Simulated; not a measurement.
# Optical response of a layer of MoSeS (model structure)

Wanted: the polarisability per area and the absorbance of a MoSeS (model structure) sheet. The structure is a model built here, which may or may not match a known phase.

Method: DFT, PBE, plane-wave PAW, default files, scalar-relativistic, independent-particle optical response without local fields.

### Step 1. Starting point

The cell holds 3 atoms: 1 Mo, 1 Se and 1 S. Cell: a = 3.188 Å, b = 3.188 Å, c = 30.127 Å, α = 90.0°, β = 90.0°, γ = 120.0°. All W replaced by Mo in a single layer of WSeS. Vacuum lies along c. The height across the vacuum is the one that the program set for its solve, not the one typed.

### Step 2. Relaxation

Spectra hang on bond lengths, so the cell is first brought to its minimum.

This step: DFT, PBE, plane-wave PAW, default files, scalar-relativistic, relaxation.

input.yaml

```yaml
crystal:
  lattice:
    - [3.18768302, 0.0, 0.0]
    - [-1.59384151, 2.76061448, 0.0]
    - [0.0, 0.0, 19.22355968]
  atoms:
    - { symbol: Mo, position: [0.0, 0.0, 0.49562623] }
    - { symbol: Se, position: [0.33333333, 0.66666667, 0.58228409] }
    - { symbol: S, position: [0.33333333, 0.66666667, 0.41771591] }
  periodic: [true, true, false]
kpoints:
  mp_grid: { grid: [10, 10, 1] }
scf:
  occupations: { method: fermi_dirac, width: 0.05 }
hamiltonian:
  xc: pbe
  pseudopotentials: { kind: paw }
output:
  forces: true
  stress: true
relax:
  f_tol: 0.02
  max_steps: 50
  cell: {}
```

Command:

```
> dft run input.yaml --threads 4 --pin off --max-ram 8192MiB --backend cpu --events-out ev --progress --plain --runs-dir out
```

Numbers of over 12 decimals in the logs are rounded to 6 here.

The log of the run:

```text
Warning: crystal.periodic: the lattice vector that does not repeat stood 0.000° off the slab's normal, 19.224 Å along it as the deck builds it. The run solves the slab on a vector along the normal, 30.127 Å long, with every atom where it was (on the deck's vector they left 16.06 Å outside them, and the widest stretch free of ions among them is 1.67 Å). A fractional position that the run reports is one of the run's ce [...]
crystal.periodic: the lattice vector that does not repeat stood 0.000° off the slab's normal, 19.224 Å along it as the deck builds it. The run solves the slab on a vector along the normal, 30.127 Å long, with every atom where it was (on the deck's vector they left 16.06 Å outside them, and the widest stretch free of ions among them is 1.67 Å). A fractional position that the run reports is one of the run's cell, which [...]
Engine: dft, x86_64-unknown-linux-gnu
Pseudopotentials: kind: paw
Pseudopotential: Mo, paw, valence charge 14, recommended cutoff 420 eV (normal), Mo.paw
Pseudopotential: Se, paw, valence charge 16, recommended cutoff 420 eV (normal), Se.paw
Pseudopotential: S, paw, valence charge 6, recommended cutoff 420 eV (normal), S.paw
Functional definition: PBE
  parameter kappa = 0.804
  parameter beta = 0.066725
  exchange = pbe_x(kappa = kappa, mu = beta*pi^2/3)
  correlation = pbe_c(beta = beta)
Crystal: 3 atoms, lattice volume = 265.118 Å³
Basis set: ecut = 420 eV, 5249 PW (Γ), exchange–correlation on 48×48×432 points (8 copies of the dense FFT grid, shifted against one another)
Bands: 22, of which v1, the nominal top of the filled ones, is band 18 counted from 1 (17 counted from 0)
Symmetry: 6 space group operations
Space group: P3m1 (ITA 156), of the structure as read, at distance tolerance 6.4e-5 Å
k-points: 14 of 100 (time reversal used)
Non-local potential: Mo, projectors of the file, l = 0: 3, l = 1: 2, l = 2: 2, l = 3: 1
Non-local potential: Se, projectors of the file, l = 0: 2, l = 1: 2, l = 2: 3, l = 3: 1
Non-local potential: S, projectors of the file, l = 0: 2, l = 1: 2, l = 2: 2
PAW form: soft (Blöchl's): semilocal exchange-correlation on the pseudo side does not see the compensation charge
PAW one-centre angular grid: Mo, 590 points (default); XC on 64 Gauss nodes
PAW one-centre angular grid: Se, 590 points (default); XC on 64 Gauss nodes
PAW one-centre angular grid: S, 110 points (default); XC on 64 Gauss nodes
Initial density: superposition of atomic densities (neutral atoms: chi_scale 0, normalization atom), corrected by the library's trained network
Initial wavefunctions: pseudopotential atomic-orbital guess
Functional: x = pbe(κ = 0.804, μ = 0.219515), c = pbe(β = 0.066725)
SCF iter   1: F=—  HF=-11329.405854 eV  |F-HF|=—  |Δ(HF+E_count)|=         —  Δρ=3.08e-3  dr2=1.47e-1  ethr=1.77e-3  ⟨swp⟩=14.4  Hψ=2556  notcnv=0
preconditioner: auto → Resta (q_TF=auto, 1.956 Å⁻¹)  ε∞=2.4  [insulator: Δε(μ)=1.766 eV  Ē_g=8.177 eV  σ=0.050 eV  W_gap=1.00  n_scr=18 (ndim 8)  ℏωp=9.7 eV  f_vac=0.768  D(μ)=0.00/eV (n_scr^D=0)  ε∞_Penn≈2.4  vacuum switching on, ρ_ref=4.8e-3 e/Å³]
SCF iter   2: F=—  HF=-11329.431158 eV  |F-HF|=—  |Δ(HF+E_count)|=   2.53e-2  Δρ=3.63e-3  dr2=3.64e-1  ethr=4.09e-4  ⟨swp⟩=4.0  Hψ=718  notcnv=0  recentre
SCF iter   3: F=—  HF=-11329.398440 eV  |F-HF|=—  |Δ(HF+E_count)|=   3.27e-2  Δρ=1.55e-3  dr2=4.45e-3  ethr=4.09e-4  ⟨swp⟩=3.4  Hψ=495  notcnv=0
SCF iter   4: F=—  HF=-11329.402411 eV  |F-HF|=—  |Δ(HF+E_count)|=   3.97e-3  Δρ=7.33e-4  dr2=3.38e-3  ethr=1.23e-5  ⟨swp⟩=3.3  Hψ=648  notcnv=0
SCF iter   5: F=—  HF=-11329.402197 eV  |F-HF|=—  |Δ(HF+E_count)|=   2.14e-4  Δρ=1.77e-4  dr2=3.98e-4  ethr=9.40e-6  ⟨swp⟩=2.9  Hψ=426  notcnv=0
SCF iter   6: F=—  HF=-11329.402155 eV  |F-HF|=—  |Δ(HF+E_count)|=   4.14e-5  Δρ=8.75e-5  dr2=2.96e-5  ethr=1.11e-6  ⟨swp⟩=2.9  Hψ=526  notcnv=0
SCF iter   7: F=—  HF=-11329.402109 eV  |F-HF|=—  |Δ(HF+E_count)|=   4.63e-5  Δρ=2.35e-5  dr2=5.53e-6  ethr=8.21e-8  ⟨swp⟩=3.1  Hψ=666  notcnv=0
SCF iter   8: F=—  HF=-11329.402108 eV  |F-HF|=—  |Δ(HF+E_count)|=   1.24e-6  Δρ=6.87e-6  dr2=2.85e-7  ethr=1.54e-8  ⟨swp⟩=2.9  Hψ=605  notcnv=0
SCF iter   9: F=-11329.402108 eV  HF=-11329.402108 eV  |F-HF|=2.49e-8  |Δ(HF+E_count)|=   1.46e-7  Δρ=2.23e-6  dr2=4.28e-8  ethr=2.78e-10  ⟨swp⟩=7.9  Hψ=1494  notcnv=0
SCF 1 converged in 9 iterations: F = -11329.402108 eV  dr2 = 4.28e-8
  greatest PAW one-centre occupation: 1.000 electrons in one spin orbital (limit 2), on the Se atom at site 1 (counted from 0), in its partial waves of l = 2
relax step   1: F+E_penalty+E_count = -11329.40210790 eV  Δ(F+E_penalty+E_count) = +0.000e0 eV  max|allowed force component| = 1.098e0 eV/Å  Δτ_max = 0.0000 Å  P = +5.405 N/m  Ω = 265.118 Å³  fix = [c, alpha, beta]  reactions: c +0.000 N/m  (9 SCF iters, dr2 threshold 1.00e-7 eV, accepted)
Crystal: 3 atoms, lattice volume = 275.260 Å³
Basis set: ecut = 420 eV, 5489 PW (Γ), exchange–correlation on 48×48×432 points (8 copies of the dense FFT grid, shifted against one another)
Initial density: handed on by an earlier stage of this run
Initial wavefunctions: those handed on with the density
iter 1 solved again at ethr=1.78e-4 eV; its pass at ethr=3.10e-3 eV (dr2=6.39e-2 eV) is discarded
SCF iter   1: F=—  HF=-11329.489568 eV  |F-HF|=—  |Δ(HF+E_count)|=         —  Δρ=2.98e-3  dr2=6.51e-2  ethr=1.78e-4  ⟨swp⟩=2.0  Hψ=2433  notcnv=0
preconditioner: auto → Resta (q_TF=auto, 1.944 Å⁻¹)  ε∞=2.5  [insulator: Δε(μ)=1.741 eV  Ē_g=7.764 eV  σ=0.050 eV  W_gap=1.00  n_scr=18 (ndim 8)  ℏωp=9.5 eV  f_vac=0.765  D(μ)=0.00/eV (n_scr^D=0)  ε∞_Penn≈2.5  vacuum switching on, ρ_ref=4.4e-3 e/Å³]
SCF iter   2: F=—  HF=-11329.490946 eV  |F-HF|=—  |Δ(HF+E_count)|=   1.38e-3  Δρ=3.24e-3  dr2=8.50e-2  ethr=1.78e-4  ⟨swp⟩=2.6  Hψ=508  notcnv=0
SCF iter   3: F=—  HF=-11329.480893 eV  |F-HF|=—  |Δ(HF+E_count)|=   1.01e-2  Δρ=9.33e-4  dr2=3.33e-3  ethr=1.78e-4  ⟨swp⟩=2.0  Hψ=424  notcnv=0
SCF iter   4: F=—  HF=-11329.481501 eV  |F-HF|=—  |Δ(HF+E_count)|=   6.08e-4  Δρ=6.27e-4  dr2=5.37e-3  ethr=9.25e-6  ⟨swp⟩=2.5  Hψ=589  notcnv=0
SCF iter   5: F=—  HF=-11329.481051 eV  |F-HF|=—  |Δ(HF+E_count)|=   4.49e-4  Δρ=1.92e-4  dr2=1.44e-4  ethr=9.25e-6  ⟨swp⟩=2.5  Hψ=370  notcnv=0
SCF iter   6: F=—  HF=-11329.481065 eV  |F-HF|=—  |Δ(HF+E_count)|=   1.38e-5  Δρ=8.82e-5  dr2=6.60e-5  ethr=4.00e-7  ⟨swp⟩=3.0  Hψ=646  notcnv=0
SCF iter   7: F=—  HF=-11329.481057 eV  |F-HF|=—  |Δ(HF+E_count)|=   8.39e-6  Δρ=2.58e-5  dr2=4.73e-6  ethr=1.83e-7  ⟨swp⟩=2.6  Hψ=568  notcnv=0
SCF iter   8: F=—  HF=-11329.481057 eV  |F-HF|=—  |Δ(HF+E_count)|=   2.74e-7  Δρ=6.15e-6  dr2=3.41e-7  ethr=1.32e-8  ⟨swp⟩=2.2  Hψ=448  notcnv=0
SCF iter   9: F=-11329.481057 eV  HF=-11329.481057 eV  |F-HF|=1.41e-8  |Δ(HF+E_count)|=   3.52e-8  Δρ=1.10e-6  dr2=4.34e-9  ethr=8.33e-10  ⟨swp⟩=6.7  Hψ=1363  notcnv=0
SCF 2 converged in 9 iterations: F = -11329.481057 eV  dr2 = 4.34e-9
relax step   2: F+E_penalty+E_count = -11329.48105668 eV  Δ(F+E_penalty+E_count) = -7.895e-2 eV  max|allowed force component| = 5.905e-1 eV/Å  Δτ_max = 0.0663 Å  P = -0.609 N/m  Ω = 275.260 Å³  energy of the carried Pulay correction = -2.738e-4 eV  fix = [c, alpha, beta]  reactions: c -0.000 N/m  (9 SCF iters, dr2 threshold 3.00e-7 eV, accepted)
Crystal: 3 atoms, lattice volume = 277.650 Å³
Basis set: ecut = 420 eV, 5537 PW (Γ), exchange–correlation on 48×48×432 points (8 copies of the dense FFT grid, shifted against one another)
iter 1 solved again at ethr=1.19e-5 eV; its pass at ethr=3.10e-3 eV (dr2=4.27e-3 eV) is discarded
SCF iter   1: F=—  HF=-11329.493684 eV  |F-HF|=—  |Δ(HF+E_count)|=         —  Δρ=1.17e-3  dr2=4.22e-3  ethr=1.19e-5  ⟨swp⟩=3.4  Hψ=2483  notcnv=0
preconditioner: auto → Resta (q_TF=auto, 1.941 Å⁻¹)  ε∞=2.5  [insulator: Δε(μ)=1.574 eV  Ē_g=7.780 eV  σ=0.050 eV  W_gap=1.00  n_scr=18 (ndim 8)  ℏωp=9.5 eV  f_vac=0.768  D(μ)=0.00/eV (n_scr^D=0)  ε∞_Penn≈2.5  vacuum switching on, ρ_ref=4.4e-3 e/Å³]
SCF iter   2: F=—  HF=-11329.493328 eV  |F-HF|=—  |Δ(HF+E_count)|=   3.56e-4  Δρ=7.09e-4  dr2=3.24e-3  ethr=1.17e-5  ⟨swp⟩=2.2  Hψ=426  notcnv=0
SCF iter   3: F=—  HF=-11329.492972 eV  |F-HF|=—  |Δ(HF+E_count)|=   3.56e-4  Δρ=4.11e-4  dr2=5.21e-4  ethr=9.01e-6  ⟨swp⟩=2.3  Hψ=390  notcnv=0
SCF iter   4: F=—  HF=-11329.492925 eV  |F-HF|=—  |Δ(HF+E_count)|=   4.77e-5  Δρ=1.50e-4  dr2=6.64e-5  ethr=1.45e-6  ⟨swp⟩=2.9  Hψ=520  notcnv=0
SCF iter   5: F=—  HF=-11329.492876 eV  |F-HF|=—  |Δ(HF+E_count)|=   4.86e-5  Δρ=3.59e-5  dr2=1.25e-5  ethr=1.84e-7  ⟨swp⟩=3.1  Hψ=597  notcnv=0
SCF iter   6: F=—  HF=-11329.492876 eV  |F-HF|=—  |Δ(HF+E_count)|=   3.24e-7  Δρ=1.98e-5  dr2=7.53e-6  ethr=3.48e-8  ⟨swp⟩=2.9  Hψ=454  notcnv=0
SCF iter   7: F=—  HF=-11329.492875 eV  |F-HF|=—  |Δ(HF+E_count)|=   4.47e-7  Δρ=8.47e-6  dr2=1.20e-6  ethr=2.09e-8  ⟨swp⟩=1.9  Hψ=373  notcnv=0
SCF iter   8: F=-11329.492875 eV  HF=-11329.492875 eV  |F-HF|=9.86e-9  |Δ(HF+E_count)|=   4.00e-8  Δρ=2.56e-6  dr2=8.15e-8  ethr=8.33e-10  ⟨swp⟩=5.6  Hψ=1572  notcnv=0
SCF 3 converged in 8 iterations: F = -11329.492875 eV  dr2 = 8.15e-8
relax step   3: F+E_penalty+E_count = -11329.49287511 eV  Δ(F+E_penalty+E_count) = -1.182e-2 eV  max|allowed force component| = 9.055e-2 eV/Å  Δτ_max = 0.0357 Å  P = -0.415 N/m  Ω = 277.650 Å³  energy of the carried Pulay correction = -3.368e-4 eV  fix = [c, alpha, beta]  reactions: c -0.000 N/m  (8 SCF iters, dr2 threshold 3.00e-7 eV, accepted)
[...]
relax step   4: F+E_penalty+E_count = -11329.49409861 eV  Δ(F+E_penalty+E_count) = -1.223e-3 eV  max|allowed force component| = 5.665e-3 eV/Å  Δτ_max = 0.0069 Å  P = +0.041 N/m  Ω = 275.681 Å³  energy of the carried Pulay correction = -2.849e-4 eV  fix = [c, alpha, beta]  reactions: c +0.000 N/m  (6 SCF iters, dr2 threshold 3.00e-7 eV, accepted)
Initial wavefunctions: pseudopotential atomic-orbital guess (no wavefunctions were taken with the density)
iter 1 solved again at ethr=6.52e-8 eV; its pass at ethr=3.10e-3 eV (dr2=2.35e-5 eV) is discarded
SCF iter   1: F=—  HF=-11329.488344 eV  |F-HF|=—  |Δ(HF+E_count)|=         —  Δρ=2.23e-4  dr2=3.62e-6  ethr=6.52e-8  ⟨swp⟩=6.9  Hψ=4015  notcnv=0
preconditioner: auto → Resta (q_TF=auto, 1.943 Å⁻¹)  ε∞=2.5  [insulator: Δε(μ)=1.675 eV  Ē_g=7.813 eV  σ=0.050 eV  W_gap=1.00  n_scr=18 (ndim 8)  ℏωp=9.5 eV  f_vac=0.767  D(μ)=0.00/eV (n_scr^D=0)  ε∞_Penn≈2.5  vacuum switching on, ρ_ref=4.4e-3 e/Å³]
SCF iter   2: F=—  HF=-11329.492155 eV  |F-HF|=—  |Δ(HF+E_count)|=   3.81e-3  Δρ=1.12e-4  dr2=8.77e-7  ethr=1.01e-8  ⟨swp⟩=4.0  Hψ=602  notcnv=0
SCF iter   3: F=—  HF=-11329.494237 eV  |F-HF|=—  |Δ(HF+E_count)|=   2.08e-3  Δρ=1.79e-5  dr2=8.57e-7  ethr=2.43e-9  ⟨swp⟩=4.3  Hψ=670  notcnv=0
SCF iter   4: F=—  HF=-11329.494324 eV  |F-HF|=—  |Δ(HF+E_count)|=   8.71e-5  Δρ=9.50e-6  dr2=9.94e-7  ethr=2.38e-9  ⟨swp⟩=2.8  Hψ=426  notcnv=0
SCF iter   5: F=—  HF=-11329.494354 eV  |F-HF|=—  |Δ(HF+E_count)|=   3.05e-5  Δρ=2.90e-6  dr2=6.52e-8  ethr=2.38e-9  ⟨swp⟩=2.1  Hψ=355  notcnv=0
SCF iter   6: F=—  HF=-11329.494361 eV  |F-HF|=—  |Δ(HF+E_count)|=   6.72e-6  Δρ=1.32e-6  dr2=1.33e-8  ethr=1.81e-10  ⟨swp⟩=3.1  Hψ=462  notcnv=0
SCF iter   7: F=—  HF=-11329.494362 eV  |F-HF|=—  |Δ(HF+E_count)|=   4.83e-7  Δρ=3.06e-7  dr2=6.60e-10  ethr=3.69e-11  ⟨swp⟩=2.9  Hψ=455  notcnv=0
SCF iter   8: F=—  HF=-11329.494362 eV  |F-HF|=—  |Δ(HF+E_count)|=   9.54e-8  Δρ=1.31e-7  dr2=1.87e-10  ethr=1.83e-12  ⟨swp⟩=3.6  Hψ=617  notcnv=0
SCF iter   9: F=—  HF=-11329.494362 eV  |F-HF|=—  |Δ(HF+E_count)|=   7.45e-9  Δρ=5.70e-8  dr2=3.90e-11  ethr=1.00e-12  ⟨swp⟩=1.8  Hψ=336  notcnv=0
SCF iter  10: F=-11329.494362 eV  HF=-11329.494362 eV  |F-HF|=8.55e-11  |Δ(HF+E_count)|=  9.20e-10  Δρ=1.01e-8  dr2=4.26e-13  ethr=1.00e-12  ⟨swp⟩=9.8  Hψ=1840  notcnv=0
SCF 5 converged in 10 iterations: F = -11329.494362 eV  dr2 = 4.26e-13
relax step   5: F+E_penalty+E_count = -11329.49436177 eV  Δ(F+E_penalty+E_count) = -2.632e-4 eV  max|allowed force component| = 5.560e-3 eV/Å  Δτ_max = 0.0000 Å  P = +0.040 N/m  Ω = 275.681 Å³  fix = [c, alpha, beta]  reactions: c +0.000 N/m  stress off target by 3.96e-2 N/m on what of the cell is left free  SCF on the basis re-selected at this cell (its energy is not comparable with the rows above)  (10 SCF iters)
basis re-selected at this cell: Δ(F+E_penalty+E_count) = -2.632e-4 eV, ΔP = -0.001 N/m vs the last step (what re-selecting the basis moved, of the pressure what is left beyond the Pulay correction that the steps carried, after the strain that the cell walked since its last selection, with what the two solves' SCF thresholds leave and, on support functions, any second-order correction that the steps lacked; it is no m [...]
SCF converged after 10 iterations
Free energy (F): -11329.494362 eV
Harris-Foulkes:  -11329.494362 eV  (|F-HF|=8.55e-11)
Internal energy: -11329.494362 eV  (E = F + TS)
E sigma→0 (E₀):  -11329.494362 eV
Entropy (-TS):   -0.000000 eV (-0.000 meV/atom)
Fermi energy:    -4.825953 eV
--- Per-component energies (eV) ---
  E_band       = -1096.949950
  E_kinetic    = 666.501446
  E_local      = -80946.957676  (includes V_loc(G=0)·N_el)
  E_nonlocal   = -424.519673
  E_hartree    = 39976.455097
  E_xc         = -385.138088
  E_vxc        = -415.081695  (∫ρ·V_xc dr)
  E_paw        = -5712.752332  (= ΣΔE_a)
  E_vpaw       = 70.198033  (= ΣTr[D̂ρ^β])
  E_aug_tail   = -0.000557  (compensation charges beyond the density's cutoff)
  E_ewald      = 35496.917422
  E_smearing   = -0.000000  (= −TS)
  E_closure    = -0.000000  (closes the sum)
  Σ components = -11329.494362   (vs F -11329.494362, Δ=0.00e0)
--- Forces (eV/Å), atoms counted from 1 ---
  atom   1  Mo     0.00000000     0.00000000     0.00305061
  atom   2  Se     0.00000000    -0.00000000     0.00250864
  atom   3  S     -0.00000000    -0.00000000    -0.00555993
  max |Σ_I F_I| component: 6.73e-7 eV/Å
--- 2D stress c σ (N/m, compression-positive) ---
        0.039595       0.000000      -0.000000
        0.000000       0.039595       0.000000
       -0.000000       0.000000       0.000000
  P = ½ c Tr σ = 0.0396 N/m
--- Relaxed structure (4 steps of the walk, 4 accepted, 1 SCFs on fresh bases) ---
  F+E_penalty+E_count = -11329.49436177 eV   max|allowed force component| = 5.560e-3 eV/Å   (the final SCF, on the basis selected at the relaxed cell)
  cell:  # Å, volume = 275.6807 Å³
    - [3.250564, 0, 0]
    - [-1.625282, 2.815071, 0]
    - [0, 0, 30.127172]
  atoms:
    - { symbol: Mo, position: [0, 4.934324549294138e-17, 0.316162] }
    - { symbol: Se, position: [0.333333, 0.666667, 0.372723] }
    - { symbol: S, position: [0.333333, 0.666667, 0.265445] }
```

It took 6.1 s on 4 threads of Intel Xeon 6975P-C (Granite Rapids), shared host; peak memory 0.75 GiB; 22 s of CPU time.

With the open boundary the program solves in a cell lengthened to 30.1 Å along the normal; volumes below are of that cell.

The steps of the relaxation:

```
step  energy less that of the first step (eV)  largest force component (eV/Å)  volume (Å³)
   1                                   0.0000                          1.0977       265.12
   2                                  -0.0789                          0.5905       275.26
   3                                  -0.0908                          0.0906       277.65
   4                                  -0.0920                          0.0057       275.68
  5*                                  -0.0923                          0.0056       275.68
```

Relaxation steps marked * repeat the geometry before them on a plane-wave basis chosen anew for their cell, so energy and pressure can jump there.

The run keeps the 6 symmetry operations that it works with, so distortions that break them were not tested.

```
cell as run  before  after  change
      a (Å)   3.188  3.251  +2.0 %
      b (Å)   3.188  3.251  +2.0 %
```

The atoms that moved most (Å, along periodic axes as changes of fractional coordinates times the final cell, across vacuum about the mean position):

```
atom     dx     dy      dz  length
 Se2  0.000  0.000   0.036   0.036
  S3  0.000  0.000  -0.033   0.033
```

The relaxed structure:

```xyz
3
Lattice="3.2506 0.0000 0.0000 -1.6253 2.8151 0.0000 0.0000 0.0000 30.1272" Properties=species:S:1:pos:R:3
Mo    0.0000    0.0000    9.5251
Se    0.0000    1.8767   11.2291
S     0.0000    1.8767    7.9971
```

The relaxation ends with a largest force component of 0.0056 eV/Å.

(Part 1 of 2 ends here.)

[Logs are printed without paths, hosts, clocks, repeated set-up lines and the standing remarks that a program may print on its own settings, such as how far it seeks lower states.]

[Hosts, paths, dates, database ids (printed as entryN), source tags and the programs' standing remarks are cut or masked in the printed files.]
